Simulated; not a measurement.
# KMgH3 (Pm-3m): a band-gap study from LDA to G0W0 at the band limit

Aim: a best estimate of the quasiparticle gap of KMgH3 (Pm-3m), with each correction and its cost laid out.

Calculated with an electronic-structure code; density functionals, hybrids, G0W0, plane waves, PAW.

**1. Starting point**

The structure is cubic, space group Pm-3m (No. 221). Conventional cell: a = 4.025 Å, b = 4.025 Å, c = 4.025 Å, α = 90.00°, β = 90.00°, γ = 90.00°. K has 12 H at 2.85 Å nearest. Nearest to Mg lie 6 H at 2.01 Å. Nearest to H lie 2 Mg at 2.01 Å and 8 H at 2.85 Å and 4 K at 2.85 Å. Farther neighbours are not listed.

The cell and positions come from the Crystallography Open Database and are kept as given unless a step says otherwise. The default PAW set here is soft_2. Its files were made with PBE.

**2. LDA bands**

The cheap functional maps the bands first; the places of the edges decide which points the dearer methods must see.

This step: DFT, LDA, plane waves, PAW.

input.yaml

```yaml
crystal:
  lattice:
    - [4.025, 0.0, 0.0]
    - [0.0, 4.025, 0.0]
    - [0.0, 0.0, 4.025]
  atoms:
    - { symbol: K, position: [0.0, 0.0, 0.0] }
    - { symbol: Mg, position: [0.5, 0.5, 0.5] }
    - { symbol: H, position: [0.0, 0.5, 0.5] }
    - { symbol: H, position: [0.5, 0.0, 0.5] }
    - { symbol: H, position: [0.5, 0.5, 0.0] }
kpoints:
  mp_grid: { grid: [6, 6, 6] }
  band_path:
    path:
      - [[0.0, 0.0, 0.0], [0.0, 0.5, 0.0], [0.5, 0.5, 0.0], [0.0, 0.0, 0.0], [0.5, 0.5, 0.5], [0.0, 0.5, 0.0]]
      - [[0.5, 0.5, 0.5], [0.5, 0.5, 0.0]]
    npoints: 10
hamiltonian:
  xc: lda
scf:
  occupations: { method: fermi_dirac, width: 0.02 }
  n_extra_bands: 5
output:
  eigenvalues: true
  forces: true
  stress: true
  write_density: true
  write_potential: true
  elf: true
  volumetric_format: npy
```

Run with:

```console
$ dft run input.yaml --threads 3 --pin off --max-ram 92160MiB --backend cuda --events-out ev --progress --plain --runs-dir out --devices 1 --max-vram 13GiB
```

Numbers of over 12 decimals in the logs are rounded to 6 here.

What it wrote:

```text
scf.n_extra_bands = 5 over 11 filled bands (N_el = 22.0): the run solves 16 bands
GPUs: using 1 of 1 available (devices: 1).
Engine: dft, x86_64-unknown-linux-gnu
Pseudopotentials: kind: paw
Pseudopotential: K, paw, valence charge 9, recommended cutoff 420 eV (normal), K.paw
Pseudopotential: Mg, paw, valence charge 10, recommended cutoff 420 eV (normal), Mg.paw
Pseudopotential: H, paw, valence charge 1, recommended cutoff 420 eV (normal), H.paw
Functional definition: SPW92
  exchange = slater_x
  correlation = pw_c
device memory: the entry about to start is reckoned to put 0.8 GiB on a device that reports 51.2 GiB free (of which the cap on the GPU budget leaves the run 13.0 GiB)
GPU FFT provider: cuFFT
GPU libraries: cuBLAS 13.8.2, cuFFT 12.4.0, cuSOLVER 12.3.4
Crystal: 5 atoms, lattice volume = 65.208 Å³
Basis set: ecut = 420 eV, 1309 PW (Γ)
Bands: 16, of which v1, the nominal top of the filled ones, is band 11 counted from 1 (10 counted from 0)
Symmetry: 48 space group operations
Space group: Pm-3m (ITA 221), of the structure as read, at distance tolerance 4.0e-5 Å
k-points: 20 of 216
Non-local potential: K, projectors of the file, l = 0: 3, l = 1: 2, l = 2: 2
Non-local potential: Mg, projectors of the file, l = 0: 3, l = 1: 2, l = 2: 1
Non-local potential: H, projectors of the file, l = 0: 2, l = 1: 1
PAW form: soft (Blöchl's): semilocal exchange-correlation on the pseudo side does not see the compensation charge
PAW frozen core: K, regenerated for the run's functional, and the local potential with it (the file was generated under x = pbe(κ = 0.804, μ = 0.219515), c = pbe(β = 0.066725))
PAW frozen core: Mg, regenerated for the run's functional, and the local potential with it (the file was generated under x = pbe(κ = 0.804, μ = 0.219515), c = pbe(β = 0.066725))
PAW one-centre angular grid: K, 110 points (default); XC on 64 Gauss nodes
PAW one-centre angular grid: Mg, 110 points (default); XC on 64 Gauss nodes
PAW one-centre angular grid: H, 110 points (default); XC on 64 Gauss nodes
Initial density: superposition of atomic densities (neutral atoms: chi_scale 0, normalization atom), corrected by the library's trained network
Initial wavefunctions: pseudopotential atomic-orbital guess
GPU buffer pool allocated for 19683 grid points (all kernels)
GPU transforms: local potential and band sums: pruned to the plane-wave sphere, on 27×27×27
Functional: x = slater, c = lda
SCF iter   1: F=—  HF=-3446.312319 eV  |F-HF|=—  |Δ(HF+E_count)|=         —  Δρ=1.16e-2  dr2=6.38e-2  ethr=1.77e-3  ⟨swp⟩=5.9  Hψ=1863  notcnv=0
preconditioner: auto → Resta (q_TF=auto, 2.276 Å⁻¹)  ε∞=2.4  [insulator: Δε(μ)=1.909 eV  Ē_g=13.391 eV  σ=0.020 eV  W_gap=1.00  n_scr=18 (ndim 8)  ℏωp=15.9 eV  f_vac=0.000  D(μ)=0.00/eV (n_scr^D=0)  ε∞_Penn≈2.4]
SCF iter   2: F=—  HF=-3446.290132 eV  |F-HF|=—  |Δ(HF+E_count)|=   2.22e-2  Δρ=5.09e-3  dr2=1.33e-2  ethr=2.90e-4  ⟨swp⟩=1.6  Hψ=493  notcnv=0  defer=10
SCF iter   3: F=—  HF=-3446.285087 eV  |F-HF|=—  |Δ(HF+E_count)|=   5.04e-3  Δρ=4.19e-4  dr2=4.69e-5  ethr=6.03e-5  ⟨swp⟩=2.0  Hψ=437  notcnv=0  defer=20
SCF iter   4: F=—  HF=-3446.285155 eV  |F-HF|=—  |Δ(HF+E_count)|=   6.79e-5  Δρ=5.97e-5  dr2=2.09e-6  ethr=2.13e-7  ⟨swp⟩=2.9  Hψ=562  notcnv=0  defer=20
iter 5 did not close the SCF: its close was put off for the readings that it lacked (scf_convergence_deferred on its scf_iter line)
SCF iter   5: F=-3446.285156 eV  HF=-3446.285156 eV  |F-HF|=5.33e-8  |Δ(HF+E_count)|=   2.65e-7  Δρ=1.32e-5  dr2=5.39e-8  ethr=9.49e-9  ⟨swp⟩=2.0  Hψ=520  notcnv=0  defer=20
SCF iter   6: F=-3446.285156 eV  HF=-3446.285156 eV  |F-HF|=1.85e-9  |Δ(HF+E_count)|=   3.19e-8  Δρ=1.98e-6  dr2=2.87e-9  ethr=2.45e-10  ⟨swp⟩=8.9  Hψ=2062  notcnv=0
SCF 1 converged in 6 iterations: F = -3446.285156 eV  dr2 = 2.87e-9
[...]
device memory: the entry about to start is reckoned to put 1.0 GiB on a device that reports 51.1 GiB free (of which the cap on the GPU budget leaves the run 13.0 GiB)
NSCF: frozen V_eff on 62 k-points, pencils in batches of 32, up to order 72
SCF converged after 6 iterations
Free energy (F): -3446.285156 eV
Harris-Foulkes:  -3446.285156 eV  (|F-HF|=1.85e-9)
Internal energy: -3446.285156 eV  (E = F + TS)
E sigma→0 (E₀):  -3446.285156 eV
Fermi energy:    4.014132 eV
--- Per-component energies (eV) ---
  E_band       = -474.808171
  E_kinetic    = 369.127050
  E_local      = -2262.695927  (includes V_loc(G=0)·N_el)
  E_nonlocal   = 115.227376
  E_hartree    = 799.843767
  E_xc         = -188.212480
  E_vxc        = -235.486839  (∫ρ·V_xc dr)
  E_paw        = -1015.103387  (= ΣΔE_a)
  E_vpaw       = -60.665155  (= ΣTr[D̂ρ^β])
  E_aug_tail   = -0.003154  (compensation charges beyond the density's cutoff)
  E_ewald      = -1264.876380
  E_core_change = 0.407979  (= ΣΔE_core)
  E_smearing   = -0.000000  (= −TS)
  E_closure    = 0.000000  (closes the sum)
  Σ components = -3446.285156   (vs F -3446.285156, Δ=0.00e0)
--- Forces (eV/Å), atoms counted from 1 ---
  atom   1  K      0.00000000    -0.00000000     0.00000000
  atom   2  Mg    -0.00000000    -0.00000000     0.00000000
  atom   3  H      0.00000000     0.00000000    -0.00000000
  atom   4  H     -0.00000000     0.00000000    -0.00000000
  atom   5  H      0.00000000     0.00000000     0.00000000
  max |Σ_I F_I| component: 1.05e-27 eV/Å
--- Stress (GPa, compression-positive) ---
       -2.944723       0.000000      -0.000000
       -0.000000      -2.944723       0.000000
        0.000000       0.000000      -2.944723
  P = ⅓ Tr σ = -2.9447 GPa (-29.447 kbar)
--- Band table (eV; the first three rows and the last of 20) ---
  k-point 0: bands = [... 7 lower, -9.4530, -2.6508, 2.4807, 2.4807, 8.4658, 8.4658, 8.4658, 10.8138, ... 1 higher]
  k-point 1: bands = [... 7 lower, -9.4476, -2.3831, 2.0352, 2.5896, 8.3631, 8.3631, 8.6227, 10.1054, ... 1 higher]
  k-point 2: bands = [... 7 lower, -9.4368, -1.6611, 0.9686, 2.8342, 8.1459, 8.1459, 8.9982, 9.3969, ... 1 higher]
  k-point 19: bands = [... 7 lower, -9.5973, 0.8146, 0.8146, 0.8146, 5.0316, 8.3310, 8.3310, 8.3310, ... 1 higher]
```

Run time: 7.5 s. Hardware: 1 × NVIDIA H100 80GB HBM3 (shared by 6 runs) with 3 threads of AMD EPYC 7R13 (Zen 3), shared host; peak memory 0.88 GiB.

In the SCF lines HF is the Harris–Foulkes energy and dr2 the Hartree energy of the density residual, in eV; the loop may stop once dr2 is under the threshold and the program's other checks hold. Hψ counts applications of the Hamiltonian.

This step gave:

| Item | Value |
| --- | --- |
| pressure | -2.945 GPa |
| filled bands | 11 |
| gap | 2.057 eV |
| valence top at | X |
| conduction bottom at | R |
| least direct gap | 4.217 eV |

The gap is indirect, with the least direct gap 2.16 eV higher.

The electronic bands at the labelled points (eV, zero at the top of the highest nominally filled band):

```csv
point,band 8,band 9,band 10,band 11,band 12,band 13,band 14,band 15
Γ,-12.43,-5.63,-0.49,-0.49,5.49,5.49,5.49,7.84
halfway,-12.42,-5.04,-1.43,-0.27,5.28,5.28,5.95,6.54
X,-12.41,-3.93,-2.87,0.00,5.06,5.06,5.54,7.32
halfway,-12.40,-3.62,-2.47,-0.92,4.49,5.54,5.57,7.13
M,-12.39,-3.02,-1.99,-1.99,3.27,6.01,6.59,6.59
halfway,-12.41,-4.54,-1.39,-0.97,4.70,5.46,5.61,7.43
Γ,-12.43,-5.63,-0.49,-0.49,5.49,5.49,5.49,7.84
halfway,-12.51,-4.10,-1.36,-1.36,3.43,5.97,5.97,7.16
R,-12.57,-2.16,-2.16,-2.16,2.06,5.36,5.36,5.36
halfway,-12.49,-3.29,-2.28,-1.33,3.94,4.82,5.30,6.78
X,-12.41,-3.93,-2.87,0.00,5.06,5.06,5.54,7.32
jump to R,-12.57,-2.16,-2.16,-2.16,2.06,5.36,5.36,5.36
halfway,-12.48,-2.65,-2.07,-2.07,3.51,4.12,5.82,5.82
M,-12.39,-3.02,-1.99,-1.99,3.27,6.01,6.59,6.59
```

The electronic bands as a text plot (rows in eV, shown from -8.0 to 7.0 only):

```
    6.7 |   + +   ++ ++++++    +     ++             +  +       ++
    6.1 |   +++     +++++++   + +   +  ++++       ++  +      ++ +
    5.4 |++++++++++++     ++++++++++     ++++++++++++++++++++  +
    4.8 |      +++ +       ++++++   +       +    ++++ ++++ +  +
    4.2 |           +     +          ++             ++      ++
    3.6 |            +++++             ++++        +         ++++
    2.9 |                                  ++     +        ++
    2.3 |                                    +++++        +
    1.7 |
    1.1 |
    0.4 |
   -0.2 |**********              **                    ***
   -0.8 |***       *         ***** *****             **
   -1.4 |   *       ***  ******         ***        **
   -2.1 |    **     *******                **********     *******
   -2.7 |      *****                        *    **  ***** *****
   -3.3 |           ******               ***       ***          *
   -3.9 |      *****      ***           *             ****
   -4.6 |    **              *         *
   -5.2 |  **                 ***   ***
   -5.8 |**                      ***
   -6.4 |
   -7.1 |
   -7.7 |
         Γ      X      M          Γ            R        X|R     M
```

ELF in the ac plane at fractional y = 0.500, with atoms of Mg and H within 0.2 Å of it. It is the smooth field of the valence electrons, not physical close to the nuclei.

Values in units of 1e-1, 14 rows by 14 columns, each cell a mean:
```
 0.2  0.3  1.2  4.6  9.3  9.9 10.0 10.0 10.0  9.9  7.9  3.3  0.6  0.2
 0.6  0.6  0.9  2.8  7.7  9.6 10.0 10.0  9.9  9.3  5.8  2.1  0.7  0.6
 3.9  3.0  1.7  1.6  3.6  5.8  6.7  6.7  6.6  5.4  2.5  1.5  2.1  3.3
 8.5  7.5  4.4  2.1  1.3  1.2  1.2  1.2  1.2  1.2  1.5  2.5  5.8  7.9
 9.9  9.8  8.4  4.0  0.5  1.0  2.7  3.1  2.1  0.7  1.2  5.4  9.3  9.9
10.0 10.0  9.4  4.7  0.7  2.8  4.0  3.8  3.9  2.1  1.2  6.6  9.9 10.0
10.0 10.0  9.6  4.8  1.1  3.7  3.1  2.3  3.8  3.1  1.2  6.7 10.0 10.0
10.0 10.0  9.5  4.8  0.9  3.4  3.7  3.1  4.0  2.7  1.2  6.7 10.0 10.0
10.0  9.9  8.7  4.3  0.5  1.4  3.4  3.7  2.8  1.0  1.2  5.8  9.6  9.9
 9.6  9.0  6.2  2.8  0.8  0.5  0.9  1.1  0.7  0.5  1.3  3.6  7.7  9.3
 5.3  4.1  2.1  1.6  2.8  4.3  4.8  4.8  4.7  4.0  2.1  1.6  2.8  4.6
 1.3  1.1  1.0  2.1  6.2  8.7  9.5  9.6  9.4  8.4  4.4  1.7  0.9  1.2
 0.2  0.3  1.1  4.1  9.0  9.9 10.0 10.0 10.0  9.8  7.5  3.0  0.6  0.3
 0.1  0.2  1.3  5.3  9.6 10.0 10.0 10.0 10.0  9.9  8.5  3.9  0.6  0.2
```
Columns run along a (4.0 Å), rows up along c (4.0 Å). Atoms in or near the plane, at fractional coordinates: Mg at (0.50, 0.50), H at (0.00, 0.50), H at (0.50, 0.00).

Electrostatic potential energy in the ac plane at fractional y = 0.500, with atoms of Mg and H within 0.2 Å of it. With pseudopotentials it is smooth inside the atoms' cores, unlike the true potential.

Values in eV, 14 rows by 14 columns, each cell a mean:
```
  7   7   7   7   7   4 -14 -25  -5   5   7   7   7   7
  7   7   7   7   7   5   2   0   4   6   7   7   7   7
  7   7   7   6   5   4   3   2   3   4   6   7   7   7
  7   7   7   6   3   1  -2  -3  -1   1   4   6   7   7
  4   5   6   4  -1  -9 -23 -28 -18  -6   1   4   6   5
-12  -1   4   2  -6 -23 -51 -54 -43 -18  -1   3   4  -5
-42 -16   3   1 -10 -36 -58 -58 -54 -28  -3   2   0 -25
-27  -8   4   2  -8 -31 -58 -58 -51 -23  -2   3   2 -14
  3   5   5   3  -2 -12 -31 -36 -23  -9   1   4   5   4
  7   7   6   5   2  -2  -8 -10  -6  -1   3   5   7   7
  7   7   7   6   5   3   2   1   2   4   6   6   7   7
  7   7   7   7   6   5   4   3   4   6   7   7   7   7
  7   7   7   7   7   5  -8 -16  -1   5   7   7   7   7
  7   7   7   7   7   3 -27 -42 -12   4   7   7   7   7
```
Columns run along a (4.0 Å; values clipped at the 3rd and 97th percentile), rows up along c (4.0 Å). Atoms in or near the plane, at fractional coordinates: Mg at (0.50, 0.50), H at (0.00, 0.50), H at (0.50, 0.00).

**3. r2SCAN**

The meta-GGA depends on the orbitals through the kinetic-energy density, which usually opens the gap somewhat.

This step: DFT, r2SCAN, plane waves, PAW.

input.yaml

```yaml
crystal:
  lattice:
    - [4.025, 0.0, 0.0]
    - [0.0, 4.025, 0.0]
    - [0.0, 0.0, 4.025]
  atoms:
    - { symbol: K, position: [0.0, 0.0, 0.0] }
    - { symbol: Mg, position: [0.5, 0.5, 0.5] }
    - { symbol: H, position: [0.0, 0.5, 0.5] }
    - { symbol: H, position: [0.5, 0.0, 0.5] }
    - { symbol: H, position: [0.5, 0.5, 0.0] }
kpoints:
  mp_grid: { grid: [6, 6, 6] }
  band_path:
    path: [[0.0, 0.0, 0.0], [0.0, 0.5, 0.0], [0.5, 0.5, 0.0], [0.5, 0.5, 0.5]]
    npoints: 1
hamiltonian:
  xc: r2scan
scf:
  occupations: { method: fixed }
  n_extra_bands: 5
output:
  eigenvalues: true
  forces: true
  stress: true
```

What it wrote:

```text
[...]
GPUs: using 1 of 1 available (devices: 1).
[...]
GPU FFT provider: cuFFT
GPU libraries: cuBLAS 13.8.2, cuFFT 12.4.0, cuSOLVER 12.3.4
Crystal: 5 atoms, lattice volume = 65.208 Å³
Basis set: ecut = 500 eV, 1647 PW (Γ), exchange–correlation on 120×120×120 points (64 copies of the dense FFT grid, shifted against one another)
[...]
k-point 0: bands = [... 7 lower, -10.0064, -2.7189, 2.3016, 2.3016, 9.2201, 9.2201, 9.2201, 11.5689, ... 1 higher]
  k-point 1: bands = [... 7 lower, -10.0014, -2.4538, 1.8846, 2.3982, 9.1218, 9.1218, 9.4001, 10.8492, ... 1 higher]
  k-point 2: bands = [... 7 lower, -9.9915, -1.7387, 0.8710, 2.6109, 8.9099, 8.9099, 9.7434, 10.1788, ... 1 higher]
  k-point 19: bands = [... 7 lower, -10.1377, 0.6719, 0.6719, 0.6719, 5.8396, 9.0585, 9.0585, 9.0585, ... 1 higher]
[key lines of the parts left out:]
SCF converged after 6 iterations
Free energy (F): -3518.514796 eV
Fermi energy:    2.729218 eV
P = ⅓ Tr σ = -0.8905 GPa (-8.905 kbar)
```

It took 6.5 s on 1 × NVIDIA H100 80GB HBM3 (shared by 6 runs) with 3 threads; peak memory 0.94 GiB; 3.6 s of CPU time.

Numbers from this step:

| Quantity | Value |
| --- | --- |
| pressure | -0.8905 GPa |
| gap | 3.110 eV |
| valence top at | X |
| conduction bottom at | R |
| least direct gap | 5.168 eV |

The gap stands +1.05 eV against LDA.

**4. HSE06**

HSE06 mixes in a quarter of exact exchange at short range. Exchange couples all pairs of k points, which makes a full band path dear, so levels are read on the mesh and at chosen points.

This step: DFT, HSE06, plane waves, PAW.

input.yaml: that of step 3 with these lines changed.

```diff
@@ -12,3 +12,3 @@
 kpoints:
-  mp_grid: { grid: [6, 6, 6] }
+  mp_grid: { grid: [4, 4, 4] }
   band_path:
@@ -17,3 +17,3 @@
 hamiltonian:
-  xc: r2scan
+  xc: hse06
 scf:
@@ -23,3 +23 @@
   eigenvalues: true
-  forces: true
-  stress: true
```

What it wrote:

```text
[...]
GPUs: using 1 of 1 available (devices: 1).
[...]
davidson cushion auto → on  (no smearing: the cushion is to keep the highest requested band from converging to the state above it; pin scf.eigensolver.cushion to override)
[...]
GPU FFT provider: cuFFT
GPU libraries: cuBLAS 13.8.2, cuFFT 12.4.0, cuSOLVER 12.3.4
Crystal: 5 atoms, lattice volume = 65.208 Å³
Basis set: ecut = 420 eV, 1309 PW (Γ)
[...]
Fermi energy:    2.352412 eV
[...]
--- Band table (eV; the first three rows and the last of 10) ---
  k-point 0: bands = [... 7 lower, -11.0047, -3.6104, 1.8891, 1.8891, 9.3253, 9.3253, 9.3253, 11.9653, ... 1 higher]
  k-point 1: bands = [... 7 lower, -10.9946, -2.9795, 0.9212, 2.1062, 9.1586, 9.1586, 9.8063, 10.5764, ... 1 higher]
  k-point 2: bands = [... 7 lower, -10.9845, -1.7952, -0.5858, 2.3524, 8.9684, 8.9684, 9.5458, 11.1734, ... 1 higher]
  k-point 9: bands = [... 7 lower, -11.1404, 0.1041, 0.1041, 0.1041, 5.8189, 9.1630, 9.1630, 9.1630, ... 1 higher]
[key lines of the parts left out:]
Free energy (F): -3511.903043 eV
```

Run time: 12 s. Hardware: 1 × NVIDIA H100 80GB HBM3 (shared by 6 runs) with 3 threads; peak memory 1 GiB.

This step gave:

```
gap                  : 3.467 eV
valence top at       : X
conduction bottom at : R
least direct gap     : 5.715 eV
```

The gap stands +1.41 eV against LDA.

**5. PBE0**

PBE0 keeps its quarter of exact exchange at all distances, which suits crystals with ε∞ near 4 best.

This step: DFT, PBE0, plane waves, PAW.

input.yaml: that of step 4 with these lines changed.

```diff
@@ -17,3 +17,3 @@
 hamiltonian:
-  xc: hse06
+  xc: pbe0
 scf:
```

What it wrote:

```text
[...]
GPUs: using 1 of 1 available (devices: 1).
[...]
GPU FFT provider: cuFFT
GPU libraries: cuBLAS 13.8.2, cuFFT 12.4.0, cuSOLVER 12.3.4
Crystal: 5 atoms, lattice volume = 65.208 Å³
Basis set: ecut = 420 eV, 1309 PW (Γ)
Bands: 16, of which v1, the nominal top of the filled ones, is band 11 counted from 1 (10 counted from 0)
Symmetry: 48 space group operations
[...]
k-points: 10 of 64
[...]
Fermi energy:    1.981366 eV
[...]
--- Band table (eV; the first three rows and the last of 10) ---
  k-point 0: bands = [... 7 lower, -11.4211, -4.0522, 1.5013, 1.5013, 9.6861, 9.6861, 9.6861, 12.3397, ... 1 higher]
  k-point 1: bands = [... 7 lower, -11.4109, -3.4168, 0.5171, 1.7270, 9.5210, 9.5210, 10.1720, 10.9410, ... 1 higher]
  k-point 2: bands = [... 7 lower, -11.4006, -2.2214, -1.0132, 1.9814, 9.3305, 9.3305, 9.9020, 11.5456, ... 1 higher]
  k-point 9: bands = [... 7 lower, -11.5587, -0.2989, -0.2989, -0.2989, 6.1694, 9.5162, 9.5162, 9.5162, ... 1 higher]
[key lines of the parts left out:]
Free energy (F): -3512.325946 eV
```

Wall time 19 s (1 × NVIDIA H100 80GB HBM3 (shared by 6 runs) with 3 threads); peak memory 1 GiB.

This step gave:

```yaml
gap: 4.188 eV
valence_top_at: X
conduction_bottom_at: R
least_direct_gap: 6.468 eV
```

The gap stands +2.13 eV against LDA.

[end of part 1 of 3]

[Paths, hosts, dates, memory and timing lines, banners, echoed tables and standing remarks are left out of the program output.]

[Logs are printed without paths, hosts, clocks, repeated set-up lines and the standing remarks that a program may print on its own settings, such as how far it seeks lower states.]

[Runs of the session that timed out or met a known fault of the program may be left out.]

[Cells called generated may have been cut or substituted from an entry of the Crystallography Open Database or the Materials Project.]

[Hosts, paths, dates, database ids (printed as entryN), source tags and the programs' standing remarks are cut or masked in the printed files.]
